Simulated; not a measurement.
# TiAl2O5 (Cmcm): V_O (site 2), q = +1, part 2 of 2

How does the lattice of TiAl2O5 (Cmcm) respond to V_O (site 2) at charge +1, and which states lie at the filling edge? The model is a cell of 128 host atoms with 1 O taken out.

Plane-wave PAW DFT, PBEsol; relaxation and single points of a defect supercell at fixed charge in a uniform background.

So far: The starting structure; Relaxation, PBEsol.

**3. Single point**

Level of this step: plane-wave PAW DFT, PBEsol; single point of a charged defect supercell on the structure relaxed with PBEsol.

This run also reports how far each state near the gap is spread, and the spin density at the nuclei.

qp1_M1.point/input.yaml

```yaml
crystal:
  checkpoint: "../qp1_M1.relax_smeared.run"
  host: checkpoint
total_charge: 1
basis:
  ecutwfc: 420
  xc_grid: 2
hamiltonian:
  xc: pbesol
kpoints:
  mp_grid: { grid: [1, 1, 1] }
magnetization:
  spin_polarized: true
  initial_magnetization: 1
  spin_locking: { lock_magnetization: hard }
scf:
  occupations: { method: fermi_dirac, width: 0.01 }
  max_iter: 80
output:
  forces: true
  eigenvalues: true
  charged_corrections:
    epsilon: [4.04, 4.01, 4.42]
    static_epsilon: [10.47, 9.5, 23.16]
    defect_position: [0.546912, 0.687649, 0.433257]
  eigenstates: { localisation: true }
  populations: true
  efg: {}
  band_densities: [{ bands: [v1, v1] }, { bands: [c1, c1] }]
  write_density: true
  write_potential: true
  volumetric_format: npy
  elf: true
checkpoint:
  read: "../qp1_M1.relax_smeared.run"
  write: "../qp1_M1.point.run"
  compress: false
  write_wavefunctions: false
  write_every: 100000
```

On the command line:

```sh
$ dft run input.yaml --threads 4 --pin off --max-ram 15073MiB --backend cpu --events-out ev --progress --plain --runs-dir out
```

Numbers of over 12 decimals in the logs are rounded to 6 here.

The program printed:

```text
[...]
crystal.checkpoint: the structure is that of <dir>, a `relax` run, at its step 6: its result, under pbesol at a charge of 1 e; 127 atoms read, 0 with a starting moment; crystal.structure_sha256 for this input is
[...]
Crystal: 127 atoms, lattice volume = 1300.971 Å³
Basis set: ecut = 420 eV, 25385 PW (Γ), exchange–correlation on 200×144×144 points (8 copies of the dense FFT grid, shifted against one another)
Bands: 508, of which v1, the nominal top of the filled ones, is band 381 counted from 1 (380 counted from 0)
Symmetry: 1 space group operations
[...]
k-points: 1
[...]
Stability of the state it starts from, as read at its close in the collinear treatment: not read negative (Ritz values of 1 − χ₀K, real part plus size of imaginary part, from 1.2 to 1.3, by its mixing steps under no symmetry); [...]
Starting moments: Σ|m| = 1 μB on 127 of 127 sites; this step starts from the density that it was given
[...]
SCF iter   1: F=—  HF=-100870.697225 eV  |F-HF|=—  |Δ(HF+E_count)|=         —  Δρ=6.13e-7 (↑6.13e-7 ↓5.77e-7)  dr2=2.00e-8  dr2_m=2.51e-10  M=1.000 μB ∫|m|=1.067 μB  β_m=0.30  ethr=8.26e-12  ⟨swp⟩=4.5  Hψ=2537  notcnv=0
[...]
SCF iter   2: F=-100870.697225 eV  HF=-100870.697225 eV  |F-HF|=2.56e-9  |Δ(HF+E_count)|=  5.38e-10  Δρ=2.94e-7 (↑2.94e-7 ↓2.80e-7)  dr2=4.46e-9  dr2_m=1.51e-10  M=1.000 μB ∫|m|=1.067 μB  ethr=2.63e-12  ⟨swp⟩=6.5  Hψ=4455  notcnv=0
SCF 1 converged in 2 iterations: F = -100870.697225 eV  dr2 = 4.46e-9
[...]
SCF converged after 2 iterations
[...]
Magnetization: 1.0000 μB (381.0000 up, 380.0000 down)
Absolute magnetization: 1.0698 μB (∫|ρ↑−ρ↓|, with the PAW one-centre terms)
[...]
Per-site moments (μB) at R_I (Å): [(0.00112669, 0.754906), (0.000188273, 0.752530), (2.978055656711632e-5, 0.756664), [... 124 left out ...]
Free energy (F): -100870.697225 eV
[...]
Internal energy: -100870.697225 eV  (E = F + TS)
E sigma→0 (E₀):  -100870.697225 eV
Fermi energy:    9.558174 (↑ 9.558787, ↓ 8.290989) eV
[...]
--- Forces (eV/Å), atoms counted from 1 ---
  atom   1  Ti     0.00166802     0.00020192     0.00059589
  atom   2  Ti     0.00036463     0.00012919    -0.00071361
  [... 51 atoms left out ...]
  atom  54  Al    -0.00138339    -0.00156087     0.00338731
  [... 2 atoms left out ...]
  atom  57  O     -0.00049999    -0.00223096    -0.00253760
  [... 3 atoms left out ...]
  atom  61  O     -0.00550916     0.00161145     0.00307544
  [... 19 atoms left out ...]
  atom  81  Ti    -0.00348633    -0.00360876    -0.00552283
  [... 3 atoms left out ...]
  atom  85  Al    -0.00136929    -0.00439414     0.00186163
  atom  86  Al    -0.00739213     0.00229716     0.00143860
  [... 2 atoms left out ...]
  atom  89  O      0.00351335     0.00240480    -0.00164315
  [... 2 atoms left out ...]
  atom  92  O      0.00635975     0.00176542     0.00085220
  [... 1 atom left out ...]
  atom  94  O      0.00297744     0.00009589    -0.00100319
  atom  95  O     -0.00015049     0.00073575    -0.00352485
  [... 32 atoms left out ...]
  max |Σ_I F_I| component: 2.44e-5 eV/Å
--- PAW observables at the nuclei: V_zz in 10²¹ V/m², potentials from the cell's mean, atoms counted from 1 ---
  [... 106 lines on atoms farther from the defect left out ...]
  atom  54  Al V_zz =    -1.960190   η = 0.9673   by run symmetry: allowed
            electrostatic potential = -1229.659955 V   contact ρ = 10037.727152 e/Å³   contact ρ_s (e/Å³): all electrons +0.521893, valence +0.532003
  [... 4 lines on atoms farther from the defect left out ...]
  atom  57  O  V_zz =    +3.136404   η = 0.9521   by run symmetry: allowed
[...]
atom  61  O  V_zz =    -3.159234   η = 0.6477   by run symmetry: allowed
[...]
atom  81  Ti V_zz =    -3.558779   η = 0.3099   by run symmetry: allowed
[...]
atom  85  Al V_zz =    +1.512017   η = 0.9241   by run symmetry: allowed
[...]
atom  86  Al V_zz =    -1.903701   η = 0.9604   by run symmetry: allowed
[...]
atom  89  O  V_zz =    +3.164042   η = 0.9360   by run symmetry: allowed
[...]
atom  92  O  V_zz =    -3.153773   η = 0.6419   by run symmetry: allowed
[...]
atom  94  O  V_zz =    +2.266855   η = 0.7071   by run symmetry: allowed
[...]
atom  95  O  V_zz =    +0.870040   η = 0.6921   by run symmetry: allowed
[...]
F Makov-Payne    = n/a  (the rows are of the electrons' constant alone; dft place-levels tells what screens the charge)
[...]
--- Band table (eV) ---
[...]
--- Löwdin populations: 127 sites ---
  site symbol       q [e]    m [muB]
     0     Ti     10.5664     0.0018
     1     Ti     10.5684     0.0004
  [... 51 atoms left out ...]
    53     Al      1.8598     0.1542
  [... 2 atoms left out ...]
    56      O      6.7835     0.0229
  [... 3 atoms left out ...]
    60      O      6.6638     0.0090
  [... 19 atoms left out ...]
    80     Ti     10.6358     0.1895
  [... 3 atoms left out ...]
    84     Al      1.7897     0.0515
    85     Al      1.8654     0.1617
  [... 2 atoms left out ...]
    88      O      6.7830     0.0236
  [... 2 atoms left out ...]
    91      O      6.6635     0.0104
  [... 1 atom left out ...]
    93      O      6.6677     0.0172
    94      O      6.6703    -0.0010
  [... 32 atoms left out ...]
  spilling = 0.006233 (of n_electrons = 761.000000)
--- Band densities, each state counted as filled ---
  window                                       electrons  max residual (eV)  cut levels
  bands: [v1, v1]                    1.000000 + 1.000000             2.4e-5           0
  bands: [c1, c1]                    1.000000 + 1.000000             3.8e-5           0
```

It took 42 s on 4 threads of Arm Neoverse V2, shared host; peak memory 3.4 GiB.

From eigenstates.tsv, first k-point; energies on the run's zero. The participation number counts the atoms that a state is spread over, of 127; bands count from 0.

```
spin  band  energy (eV)  occupation  participation  largest share on  share
down   374        6.372        1.00           43.2               O75   0.05
down   375        6.410        1.00           41.6                O8   0.04
down   376        6.436        1.00           45.5               O11   0.04
down   377        6.492        1.00           54.1               O44   0.05
down   378        6.524        1.00           43.3              O106   0.05
down   379        6.760        1.00           61.0               O11   0.03
down   380        9.822        0.00           24.2              Ti50   0.07
down   381        9.924        0.00           21.4              Ti81   0.11
down   382       10.032        0.00           20.8              Ti82   0.11
down   383       10.040        0.00           24.9              Ti50   0.07
down   384       10.058        0.00           19.3              Ti49   0.13
  up   375        6.409        1.00           41.5                O8   0.04
  up   376        6.435        1.00           45.2               O11   0.04
  up   377        6.490        1.00           53.3               O44   0.05
  up   378        6.523        1.00           43.0              O106   0.05
  up   379        6.759        1.00           60.5               O11   0.03
  up   380        9.316        1.00           14.1              Ti81   0.16
  up   381        9.802        0.00           24.4              Ti50   0.07
  up   382       10.004        0.00           16.0              Ti50   0.14
  up   383       10.015        0.00           19.8              Ti50   0.11
  up   384       10.028        0.00           21.8              Ti49   0.10
  up   385       10.054        0.00           16.3              Ti33   0.12
```

Under PBEsol at the zone centre alone, the highest filled state is spin up, spread over 14 of 127 atoms, and the lowest empty one, 0.49 eV above it, is spin up, spread over 24 of 127 atoms.

Löwdin populations of the atoms near the centre, and their excess over far atoms of the same element, which can also hold differences between inequivalent host sites (the log counts sites from 0):

```
atom  distance from the centre (Å)  electrons  excess
Al86                          1.98      1.865   0.091
Al54                          1.98      1.860   0.085
Al85                          2.16      1.790   0.015
Ti81                          2.18     10.636   0.070
 O57                          2.35      6.784   0.070
 O89                          2.36      6.783   0.069
 O61                          2.44      6.664  -0.050
 O92                          2.45      6.663  -0.050
```

The largest moments in the atoms' spheres: Ti81 0.08, Ti112 0.02, Ti82 0.02, Ti49 0.02, Ti50 0.02, Ti65 0.02 μB.

Contact couplings A = (2/3) μ0 ge μB gN μN ρs / (2S h), for each element's most abundant magnetic isotope:

```
atom  isotope  distance from the centre (Å)  contact spin density (e/Å³)  A (MHz)
Al86     27Al                          1.98                        0.583    100.8
Al54     27Al                          1.98                        0.522     90.1
 O57      17O                          2.35                        0.316    -28.4
 O89      17O                          2.36                        0.309    -27.8
 O92      17O                          2.45                        0.261    -23.4
 O61      17O                          2.44                        0.241    -21.6
 O90      17O                          3.97                        0.217    -19.5
Al68     27Al                          5.62                        0.111     19.1
Al70     27Al                          4.25                       0.0914     15.8
 O79      17O                          2.85                        0.126    -11.3
```

Spin density in the ac plane at fractional y = 0.688, through the centre, with atoms of Ti and Al and O within 0.45 Å of it.

Values in e/Å³, 13 rows by 16 columns, each cell a mean:
```
 0.000  0.000  0.000  0.000  0.000  0.000  0.000  0.000  0.000  0.000  0.000  0.000  0.000  0.000  0.000  0.000
 0.000  0.000  0.000  0.000  0.000  0.000  0.002  0.000  0.000  0.000  0.001  0.001  0.000  0.000  0.000  0.000
 0.000  0.000  0.001  0.001  0.000  0.001  0.016  0.003  0.000  0.000  0.008  0.012  0.000  0.001  0.001  0.000
 0.000  0.000  0.001  0.001  0.000  0.000  0.010  0.011  0.000  0.000  0.019  0.004  0.000  0.000  0.001  0.001
 0.000  0.000  0.000  0.000  0.000  0.000  0.001  0.003  0.001  0.001  0.004  0.000  0.000  0.000  0.000  0.000
 0.000  0.000  0.000  0.000  0.000  0.000  0.000  0.002  0.012  0.010  0.001  0.000  0.000  0.000  0.000  0.000
 0.000  0.000  0.000  0.000  0.001  0.000  0.000  0.020  0.047  0.044  0.011  0.000  0.000  0.001  0.000  0.000
 0.000  0.000  0.000  0.000  0.001  0.000  0.001  0.034  0.070  0.067  0.020  0.000  0.001  0.000  0.000  0.000
 0.000  0.000  0.000  0.000  0.000  0.000  0.003  0.010  0.042  0.035  0.005  0.002  0.000  0.000  0.000  0.000
 0.000  0.000  0.000  0.000  0.000  0.000  0.007  0.005  0.005  0.003  0.010  0.003  0.000  0.000  0.000  0.000
 0.000  0.000  0.000  0.000  0.000  0.000  0.000  0.000  0.000  0.000  0.000  0.000  0.000  0.000  0.000  0.000
 0.000  0.000  0.000  0.000  0.001  0.001  0.001  0.000 -0.001  0.000  0.001  0.001  0.001  0.001  0.000  0.000
 0.000  0.000  0.000  0.000  0.001  0.001  0.000  0.000  0.000  0.000  0.000  0.000  0.001  0.001  0.000  0.000
```
Columns run along a (14.4 Å), rows up along c (9.6 Å). Atoms in or near the plane, at fractional coordinates: Ti at (0.17, 0.75), Al at (0.16, 0.06), Al at (0.16, 0.44), O at (0.05, 0.06), O at (0.05, 0.43), Ti at (0.42, 0.75), O at (0.30, 0.07), O at (0.29, 0.44), O at (0.44, 0.26), Ti at (0.67, 0.75), O at (0.55, 0.07), O at (0.68, 0.26), Ti at (0.92, 0.75), Al at (0.91, 0.06) and more.

Electrostatic potential energy in the ac plane at fractional y = 0.688, through the centre, with atoms of Ti and Al and O within 0.45 Å of it. With pseudopotentials it is smooth inside the atoms' cores, unlike the true potential.

Ten even steps from '0' (-32 eV) to '9' (11 eV), each cell a mean:
```
99999877899999987778999999877899999987789
99999999999999999999999999999999999999999
99999999999999999899999999989999999999999
99999765689999986568999998656799999875578
99998410258999852014899986201379999731126
88786200037878730002788984000168888510014
89897200048888840003799984100268888610015
99998632479999864236899997423589999853347
99999887899999998788999999877899999987789
99999999999999999999999999999999999999999
99999988999999998889999999988999999998899
98789766689778976678999998766789778876668
61037655576102765557999998555575004755557
40017555574001665557899997555573002755557
72258755687325875568999998655687226865568
98899888899989988789999999877899889988889
99999976899999996358999999735899999997789
98899831599888994027998899402799889972269
98899843699888997458998999745899889984379
99999988899999999889999999988999999998899
97689866789757987678985798767898568976679
50028655576100675556720057555673004755557
40017556566100665656610056565572003756657
84368655578635875557863487555687448865568
```
Columns run along a (14.4 Å; values clipped at the 3rd and 97th percentile), rows up along c (9.6 Å). Atoms in or near the plane, at fractional coordinates: Ti at (0.17, 0.75), Al at (0.16, 0.06), Al at (0.16, 0.44), O at (0.05, 0.06), O at (0.05, 0.43), Ti at (0.42, 0.75), O at (0.30, 0.07), O at (0.29, 0.44), O at (0.44, 0.26), Ti at (0.67, 0.75), O at (0.55, 0.07), O at (0.68, 0.26), Ti at (0.92, 0.75), Al at (0.91, 0.06) and more.

Valence density in the ac plane at fractional y = 0.688, through the centre, with atoms of Ti and Al and O within 0.45 Å of it. It is the smooth field of the valence electrons, not physical close to the nuclei.

Ten steps, logarithmic in the rise over the least value, from '0' (0.0 e/Å³) to '9' (9.4 e/Å³), each cell a mean:
```
23322122212232212221223321222112332112221
01100122210000012221000001222100000112211
00000122210000012221000001122100000012210
11111234311111113432111111344211111124421
33432578742333247875223323688533332368863
34544799953454369997344435899744543489985
34433699853454358996334335899744443479974
22222366522233235663122212566422332246642
00000122210111112221000001222111110112221
00000122210000012221000001222100000012211
11211122211221112221000001222111221112221
35542222223554322221100001222224554222222
68874211135887421111100011111246886421113
68975210136898531011100011100247997420014
57764211135776422221100011222235776321123
34432233222343223442100012344323443223322
11112355421111135664210013566421111245542
10012467631111146875210014677521001257753
11112467531111135664211113566421111246653
22222344422232223432222222343222322234432
45543222223565322222356542222234664222222
68874210135888531012578863101247886421123
68975210135898531013579863100247986420024
56753211124676421112357642111235664321123
```
Columns run along a (14.4 Å), rows up along c (9.6 Å). Atoms in or near the plane, at fractional coordinates: Ti at (0.17, 0.75), Al at (0.16, 0.06), Al at (0.16, 0.44), O at (0.05, 0.06), O at (0.05, 0.43), Ti at (0.42, 0.75), O at (0.30, 0.07), O at (0.29, 0.44), O at (0.44, 0.26), Ti at (0.67, 0.75), O at (0.55, 0.07), O at (0.68, 0.26), Ti at (0.92, 0.75), Al at (0.91, 0.06) and more.

From the caveats of place-levels on the PBEsol run of this state at the zone centre alone, each cut to its opening words:

- charge +1 (1 μB): it parts from the run at its places by a charge that spreads by about 2 Å along one vector (1.7 Å or more is wide), by the spins about the atoms, where the [...]
- charge +1 (1 μB): its only k-point is the zone centre, where a defect's energies can be off by tenths of an eV or more
- charge +1 (1 μB): flagged: stability check not made

**4. What came out**

```json
{
 "charge": "+1",
 "total moment": "1.00 μB, locked in the input",
 "energy gained in the first finished relaxation of this state as set up": "2.01 eV, from the randomly displaced start",
 "largest displacement from the ideal sites": "0.16 Å",
 "atoms nearest to the centre": "Al 1.98, Al 1.98, Al 2.16, Ti 2.18, O 2.35, O 2.36 Å",
 "highest filled state at the first k-point": "spin up, spread over 14 of 127 atoms",
 "lowest empty state at the first k-point": "0.49 eV above it, spin up, spread over 24 of 127 atoms",
 "largest contact hyperfine coupling": "101 MHz (27Al, Al86)"
}
```

At charge +1 the cell relaxes by 2.01 eV from its start (a figure that depends in part on that start) in its first finished relaxation; after the last one (PBEsol) atoms stand up to 0.16 Å from the ideal sites; at the first k-point the highest filled state is spread over 14 of 127 atoms and the lowest empty one lies 0.49 eV above it. place-levels (PBEsol) holds charge +1 at 1 μB. The energy fell by 2.007 eV from the randomly displaced start; against the sites as typed, Al85 ends farthest off, by 0.16 Å. Against a neutral run at the same places, place-levels reads the difference in charge as wide (2.01 Å where it is widest against the cell, wide from 1.67 Å); the carrier so read can be that of either run. What this leaves open: sampling at the zone centre alone can move energies of charged and open-shell states by tenths of an eV or more in cells of this size; PBEsol makes the gap too small and tends to spread out bound carriers.

[Logs are printed without paths, hosts, clocks, repeated set-up lines and the standing remarks that a program may print on its own settings, such as how far it seeks lower states.]

[Hosts, paths, dates, database ids (printed as entryN), source tags and the programs' standing remarks are cut or masked in the printed files.]

[A defect's name tells the site on which it was built; relaxed atoms can leave that site.]

[For some hosts the program warned that the k-mesh of the response run may be too coarse for force constants and the static dielectric constant; such warnings are not shown here.]
